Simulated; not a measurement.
**CaH2O2 (Portlandite): a many-body input that goes wrong, and its mend**

Aim: the G0W0 gap of CaH2O2 (Portlandite). The first input has a fault.

Calculated with an electronic-structure code; G0W0 on PBEsol, plane waves, PAW.

**1. Set-up**

The structure is trigonal, space group P-3m1 (No. 164). Conventional cell: a = 3.589 Å, b = 3.589 Å, c = 4.911 Å, α = 90.00°, β = 90.00°, γ = 120.00°. Nearest to Ca lie 6 O at 2.36 Å. H has 1 O at 0.97 Å nearest. Nearest to O lie 1 H at 0.97 Å and 3 Ca at 2.36 Å. Farther neighbours and most contacts between anions are not listed.

Structure file:

```cif
data_structure
_symmetry_space_group_name_H-M 'P 1'
_symmetry_Int_Tables_number 1
_cell_length_a 3.5890
_cell_length_b 3.5890
_cell_length_c 4.9110
_cell_angle_alpha 90.000
_cell_angle_beta 90.000
_cell_angle_gamma 120.000
_cell_volume 54.78
loop_
_atom_site_label
_atom_site_type_symbol
_atom_site_fract_x
_atom_site_fract_y
_atom_site_fract_z
_atom_site_occupancy
Ca1 Ca 0.00000 0.00000 0.00000 1
H2 H 0.33333 0.66667 0.56975 1
H3 H 0.66667 0.33333 0.43025 1
O4 O 0.33333 0.66667 0.76826 1
O5 O 0.66667 0.33333 0.23174 1
```

Geometry: measured cell, ions relaxed with PBEsol. The runs that relaxed it are not among those shown. The default PAW set here is soft_2. Its files were made with PBE.

**2. First try**

The input, input.yaml:

```yaml
crystal:
  lattice:
    - [3.589, 0.0, 0.0]
    - [-1.7945, 3.1081651742, 0.0]
    - [0.0, 0.0, 4.911]
  atoms:
    - { symbol: Ca, position: [0.0, 0.0, 0.0] }
    - { symbol: H, position: [0.3333333333, 0.6666666667, 0.5697504016] }
    - { symbol: H, position: [0.6666666667, 0.3333333333, 0.4302495984] }
    - { symbol: O, position: [0.3333333333, 0.6666666667, 0.7682643583] }
    - { symbol: O, position: [0.6666666667, 0.3333333333, 0.2317356417] }
kpoints:
  mp_grid: { grid: [6, 6, 2] }
hamiltonian:
  xc: pbesol
scf:
  occupations: { method: fixed }
gw:
  n_empty_bands: 2
  ecut_chi: 80
  qp_bands: [v2, c2]
  qp_kpoints: band_edges
  screening: { model: contour_deformation }
```

Command:

```sh
dft run input.yaml --threads 3 --pin off --max-ram 92160MiB --backend cuda --events-out ev --progress --plain --runs-dir out --devices 1 --max-vram 13GiB
```

Numbers of over 12 decimals in the logs are rounded to 6 here.

The log of the run:

```text
GPUs: using 1 of 1 available (devices: 1).
Engine: dft, x86_64-unknown-linux-gnu
Pseudopotentials: kind: paw
Pseudopotential: Ca, paw, valence charge 10, recommended cutoff 420 eV (normal), Ca.paw
Pseudopotential: H, paw, valence charge 1, recommended cutoff 420 eV (normal), H.paw
Pseudopotential: O, paw, valence charge 6, recommended cutoff 420 eV (normal), O.paw
Functional definition: PBEsol
  exchange = pbesol_x
  correlation = pbesol_c
device memory: the entry about to start is reckoned to put 0.5 GiB on a device that reports 39.2 GiB free (of which the cap on the GPU budget leaves the run 13.0 GiB)
GPU FFT provider: cuFFT
GPU libraries: cuBLAS 13.8.2, cuFFT 12.4.0, cuSOLVER 12.3.4
Crystal: 5 atoms, lattice volume = 54.783 Å³
Basis set: ecut = 420 eV, 1055 PW (Γ)
Bands: 17, of which v1, the nominal top of the filled ones, is band 12 counted from 1 (11 counted from 0)
Symmetry: 12 space group operations
Space group: P-3m1 (ITA 164), of the structure as read, at distance tolerance 3.8e-5 Å
k-points: 14 of 72
Non-local potential: Ca, projectors of the file, l = 0: 3, l = 1: 2, l = 2: 2
Non-local potential: H, projectors of the file, l = 0: 2, l = 1: 1
Non-local potential: O, projectors of the file, l = 0: 2, l = 1: 2, l = 2: 1
PAW form: soft (Blöchl's): semilocal exchange-correlation on the pseudo side does not see the compensation charge
PAW frozen core: Ca, regenerated for the run's functional, and the local potential with it (the file was generated under x = pbe(κ = 0.804, μ = 0.219515), c = pbe(β = 0.066725))
PAW frozen core: O, regenerated for the run's functional, and the local potential with it (the file was generated under x = pbe(κ = 0.804, μ = 0.219515), c = pbe(β = 0.066725))
PAW one-centre angular grid: Ca, 110 points (default); XC on 64 Gauss nodes
PAW one-centre angular grid: H, 110 points (default); XC on 64 Gauss nodes
PAW one-centre angular grid: O, 110 points (default); XC on 64 Gauss nodes
Initial density: superposition of atomic densities (neutral atoms: chi_scale 0, normalization atom), corrected by the library's trained network
Initial wavefunctions: pseudopotential atomic-orbital guess
GPU buffer pool allocated for 20736 grid points (all kernels)
GPU transforms: local potential and band sums: pruned to the plane-wave sphere, on 24×24×36
Functional: x = pbesol(κ = 0.804, μ = 0.123457), c = pbesol(β = 0.046)
SCF iter   1: F=—  HF=-2951.268768 eV  |F-HF|=—  |Δ(HF+E_count)|=         —  Δρ=1.09e-2  dr2=5.21e-2  ethr=1.77e-3  ⟨swp⟩=4.4  Hψ=1190  notcnv=0  defer=30
preconditioner: auto → none  [insulator: Δε(μ)=3.911 eV  Ē_g=16.837 eV  n_scr=8 (ndim 8)  ℏωp=23.5 eV  f_vac=0.055  ε∞_Penn≈3.0]
SCF iter   2: F=—  HF=-2951.260735 eV  |F-HF|=—  |Δ(HF+E_count)|=   8.03e-3  Δρ=6.61e-3  dr2=1.73e-2  ethr=2.17e-4  ⟨swp⟩=2.1  Hψ=487  notcnv=0  defer=41
SCF iter   3: F=—  HF=-2951.255830 eV  |F-HF|=—  |Δ(HF+E_count)|=   4.90e-3  Δρ=1.53e-3  dr2=6.02e-4  ethr=7.20e-5  ⟨swp⟩=2.2  Hψ=356  notcnv=0  defer=41
SCF iter   4: F=—  HF=-2951.255659 eV  |F-HF|=—  |Δ(HF+E_count)|=   1.71e-4  Δρ=1.78e-4  dr2=1.92e-5  ethr=2.51e-6  ⟨swp⟩=2.8  Hψ=433  notcnv=0  defer=41
SCF iter   5: F=—  HF=-2951.255660 eV  |F-HF|=—  |Δ(HF+E_count)|=   9.47e-7  Δρ=8.33e-5  dr2=2.71e-6  ethr=7.99e-8  ⟨swp⟩=2.6  Hψ=405  notcnv=0  defer=24
SCF iter   6: F=—  HF=-2951.255661 eV  |F-HF|=—  |Δ(HF+E_count)|=   6.86e-7  Δρ=2.04e-5  dr2=1.10e-7  ethr=1.13e-8  ⟨swp⟩=2.1  Hψ=314  notcnv=0  defer=22
SCF iter   7: F=-2951.255661 eV  HF=-2951.255661 eV  |F-HF|=7.87e-9  |Δ(HF+E_count)|=   2.17e-7  Δρ=3.08e-6  dr2=2.84e-9  ethr=4.17e-10  ⟨swp⟩=8.8  Hψ=1373  notcnv=0
SCF 1 converged in 7 iterations: F = -2951.255661 eV  dr2 = 2.84e-9
[...]
device memory: the entry about to start is reckoned to put 0.6 GiB on a device that reports 39.2 GiB free (of which the cap on the GPU budget leaves the run 13.0 GiB)
NSCF: frozen V_eff on 14 k-points, pencils in batches of 32, up to order 68
[...]
device memory: the entry about to start is reckoned to put 0.4 GiB on a device that reports 39.0 GiB free (of which the cap on the GPU budget leaves the run 13.0 GiB)
NSCF: frozen V_eff on 14 k-points, pencils in batches of 32, up to order 76
SCF converged after 7 iterations
Free energy (F): -2951.255661 eV
Harris-Foulkes:  -2951.255661 eV  (|F-HF|=7.87e-9)
Internal energy: -2951.255661 eV  (E = F + TS)
E sigma→0 (E₀):  -2951.255661 eV
Fermi energy:    2.783227 eV
--- Per-component energies (eV) ---
  E_band       = -206.917397
  E_kinetic    = 656.610131
  E_local      = -1672.102598  (includes V_loc(G=0)·N_el)
  E_nonlocal   = 164.703119
  E_hartree    = 581.469068
  E_xc         = -299.639570
  E_vxc        = -380.802489  (∫ρ·V_xc dr)
  E_paw        = -1143.166661  (= ΣΔE_a)
  E_vpaw       = -138.267013  (= ΣTr[D̂ρ^β])
  E_aug_tail   = 0.002513  (compensation charges beyond the density's cutoff)
  E_ewald      = -1239.321034
  E_core_change = 0.189370  (= ΣΔE_core)
  E_smearing   = -0.000000  (= −TS)
  E_closure    = -0.000000  (closes the sum)
  Σ components = -2951.255661   (vs F -2951.255661, Δ=0.00e0)
--- Band table (eV; the first three rows and the last of 14) ---
  k-point 0: bands = [... 8 lower, 1.6391, 1.6391, 2.7832, 2.7832, 6.8108, 10.3417, 10.7347, 10.7347, ... 1 higher]
  k-point 1: bands = [... 8 lower, 1.7838, 1.7838, 2.5926, 2.5926, 8.3415, 9.9332, 10.5745, 10.5745, ... 1 higher]
  k-point 2: bands = [... 8 lower, 1.6826, 1.7162, 2.1913, 2.6590, 7.5724, 9.8217, 10.3057, 10.9946, ... 1 higher]
  k-point 13: bands = [... 8 lower, 1.6986, 1.6986, 1.7460, 1.9541, 10.6818, 10.6818, 10.9977, 11.6980, ... 1 higher]
```

The job ended after 4.7 s (1 × NVIDIA H100 80GB HBM3 (shared by 6 runs) with 3 threads of AMD EPYC 7R13 (Zen 3), shared host; peak memory 0.87 GiB).

Reading the cycles: dr2 is the Hartree energy of the density residual (eV), the measure of convergence; HF is the Harris–Foulkes estimate of the energy, which meets the free energy F at convergence.

**What went wrong?**

The self-consistent loop converged; the step after it was not made. The program's words: G₀W₀ refused: the quasiparticle rows reach c2, inside the degenerate multiplet of c2 to c3 at k-index 12, which gw.n_empty_bands = 2 cuts: a row's own level would stand in its own sum at a weight under one; raise gw.n_empty_bands to 3 or more, or end gw.qp_bands at c1 or below

The fault: two empty bands. The screening and the self-energy are sums over empty states, and two bands hold almost none of them; where the cut also splits a degenerate level, the program refuses for that.

**3. A better input**

G0W0 replaces the xc potential by the self-energy, built once from these orbitals. Only a window of levels is corrected, while the sums run over the empty bands that the input names.

Changes to input.yaml since step 2:

```diff
@@ -18,4 +18,4 @@
 gw:
-  n_empty_bands: 2
-  ecut_chi: 80
+  n_empty_bands: 163
+  ecut_chi: 120
   qp_bands: [v2, c2]
```

The log of the run:

```text
GPUs: using 1 of 1 available (devices: 1).
[...]
GPU FFT provider: cuFFT
GPU libraries: cuBLAS 13.8.2, cuFFT 12.4.0, cuSOLVER 12.3.4
Crystal: 5 atoms, lattice volume = 54.783 Å³
Basis set: ecut = 420 eV, 1055 PW (Γ)
Bands: 17, of which v1, the nominal top of the filled ones, is band 12 counted from 1 (11 counted from 0)
Symmetry: 12 space group operations
[...]
k-points: 14 of 72
[...]
GPU buffer pool allocated for 20736 grid points (all kernels)
[...]
SCF iter   1: F=—  HF=-2951.268768 eV  |F-HF|=—  |Δ(HF+E_count)|=         —  Δρ=1.09e-2  dr2=5.21e-2  ethr=1.77e-3  ⟨swp⟩=4.4  Hψ=1190  notcnv=0  defer=30
[...]
SCF iter   7: F=-2951.255661 eV  HF=-2951.255661 eV  |F-HF|=7.87e-9  |Δ(HF+E_count)|=   2.17e-7  Δρ=3.08e-6  dr2=2.84e-9  ethr=4.17e-10  ⟨swp⟩=8.8  Hψ=1373  notcnv=0
SCF 1 converged in 7 iterations: F = -2951.255661 eV  dr2 = 2.84e-9
[...]
0    11      2.7832   -26.1177     4.4310   -20.2274  0.7709     1.2939     1.3240  root
     0    12      2.7832   -26.1177     4.4310   -20.2274  0.7709     1.2939     1.3240  root
     0    13      6.8108    -6.1840    -3.3652   -10.5756  0.8508     7.8453     7.8372  root
     0    14     10.3417    -7.7705    -4.8373   -15.0079  0.8221    12.8281    12.7418  root
     1    11      2.5926   -25.8990     4.4866   -19.9007  0.7694     1.0470     1.0809  root
     1    12      2.5926   -25.8990     4.4866   -19.9007  0.7694     1.0470     1.0809  root
     1    13      8.3415    -6.7765    -3.5265   -11.5084  0.8373     9.5611     9.5469  root
     1    14      9.9332    -6.0018    -4.4108   -12.3860  0.8358    11.9541    11.9066  root
[...]
12    11      1.5405   -24.0189     4.3869   -18.0079  0.7667    -0.1301    -0.0836  root
    12    12      2.5779   -25.9296     4.4790   -19.9291  0.7700     1.0220     1.0564  root
    12    13      9.5700    -6.3717    -4.1396   -12.3518  0.8332    11.4526    11.4106  root
    12    14      9.8566    -7.8213    -4.0936   -13.8083  0.8273    11.7931    11.7500  root
[key lines of the parts left out:]
SCF converged after 7 iterations
Free energy (F): -2951.255661 eV
Fermi energy:    2.783227 eV
```

Elapsed: 16 s, on 1 × NVIDIA H100 80GB HBM3 (shared by 6 runs) with 3 threads; peak memory 1.1 GiB.

Numbers from this step:

| Property | Result |
| --- | --- |
| bands summed | 175 |
| RPA ε∞ on this mesh (eigenvalues) | 2.457, 2.673, 2.673 |
| plane waves in the screening matrix | 183 |
| q-points in the mesh | 72 |
| G0W0 gap on the mesh | 6.513 eV |
| k of the valence top | 0, 0, 0 |
| k of the conduction bottom | 0, 0, 0 |
| starting gap on the mesh | 4.028 eV |
| Z at the valence top | 0.7709 |
| Z at the conduction bottom | 0.8508 |
| least direct G0W0 gap on the computed points | 6.513 eV |

The gap on the mesh goes from 4.03 eV to 6.51 eV, a correction of +2.49 eV. Between the two edge states, bare exchange in place of the xc potential would open the gap by 10.28 eV, and correlation takes back 7.80 eV.

**4. Summary of results**

```json
{"first try": "the many-body step was refused after 4.7 s", "better run": "G0W0 gap on the mesh 6.51 eV (6×6×2 mesh, 163 empty bands, screening to 120 eV)"}
```

The second run differs in: empty bands and screening cutoff (eV). Bands and cutoff are finite, so the gap is not at the basis limit. The miss can reach some tenths of an eV and take either sign; the mesh is an error of its own. The 6×6×2 mesh is coarse for this cell (its supercell is 10 Å along the shortest edge). The RPA ε∞ on it, from the PBEsol start, is 2.46 and 2.67; such meshes misread the long-range screening, most where the gap is narrow.

[Paths, hosts, dates, memory and timing lines, banners, echoed tables and standing remarks are left out of the program output.]

[Logs are printed without paths, hosts, clocks, repeated set-up lines and the standing remarks that a program may print on its own settings, such as how far it seeks lower states.]

[Runs of the session that timed out or met a known fault of the program may be left out.]

[Cells called generated may have been cut or substituted from an entry of the Crystallography Open Database or the Materials Project.]

[Hosts, paths, dates, database ids (printed as entryN), source tags and the programs' standing remarks are cut or masked in the printed files.]
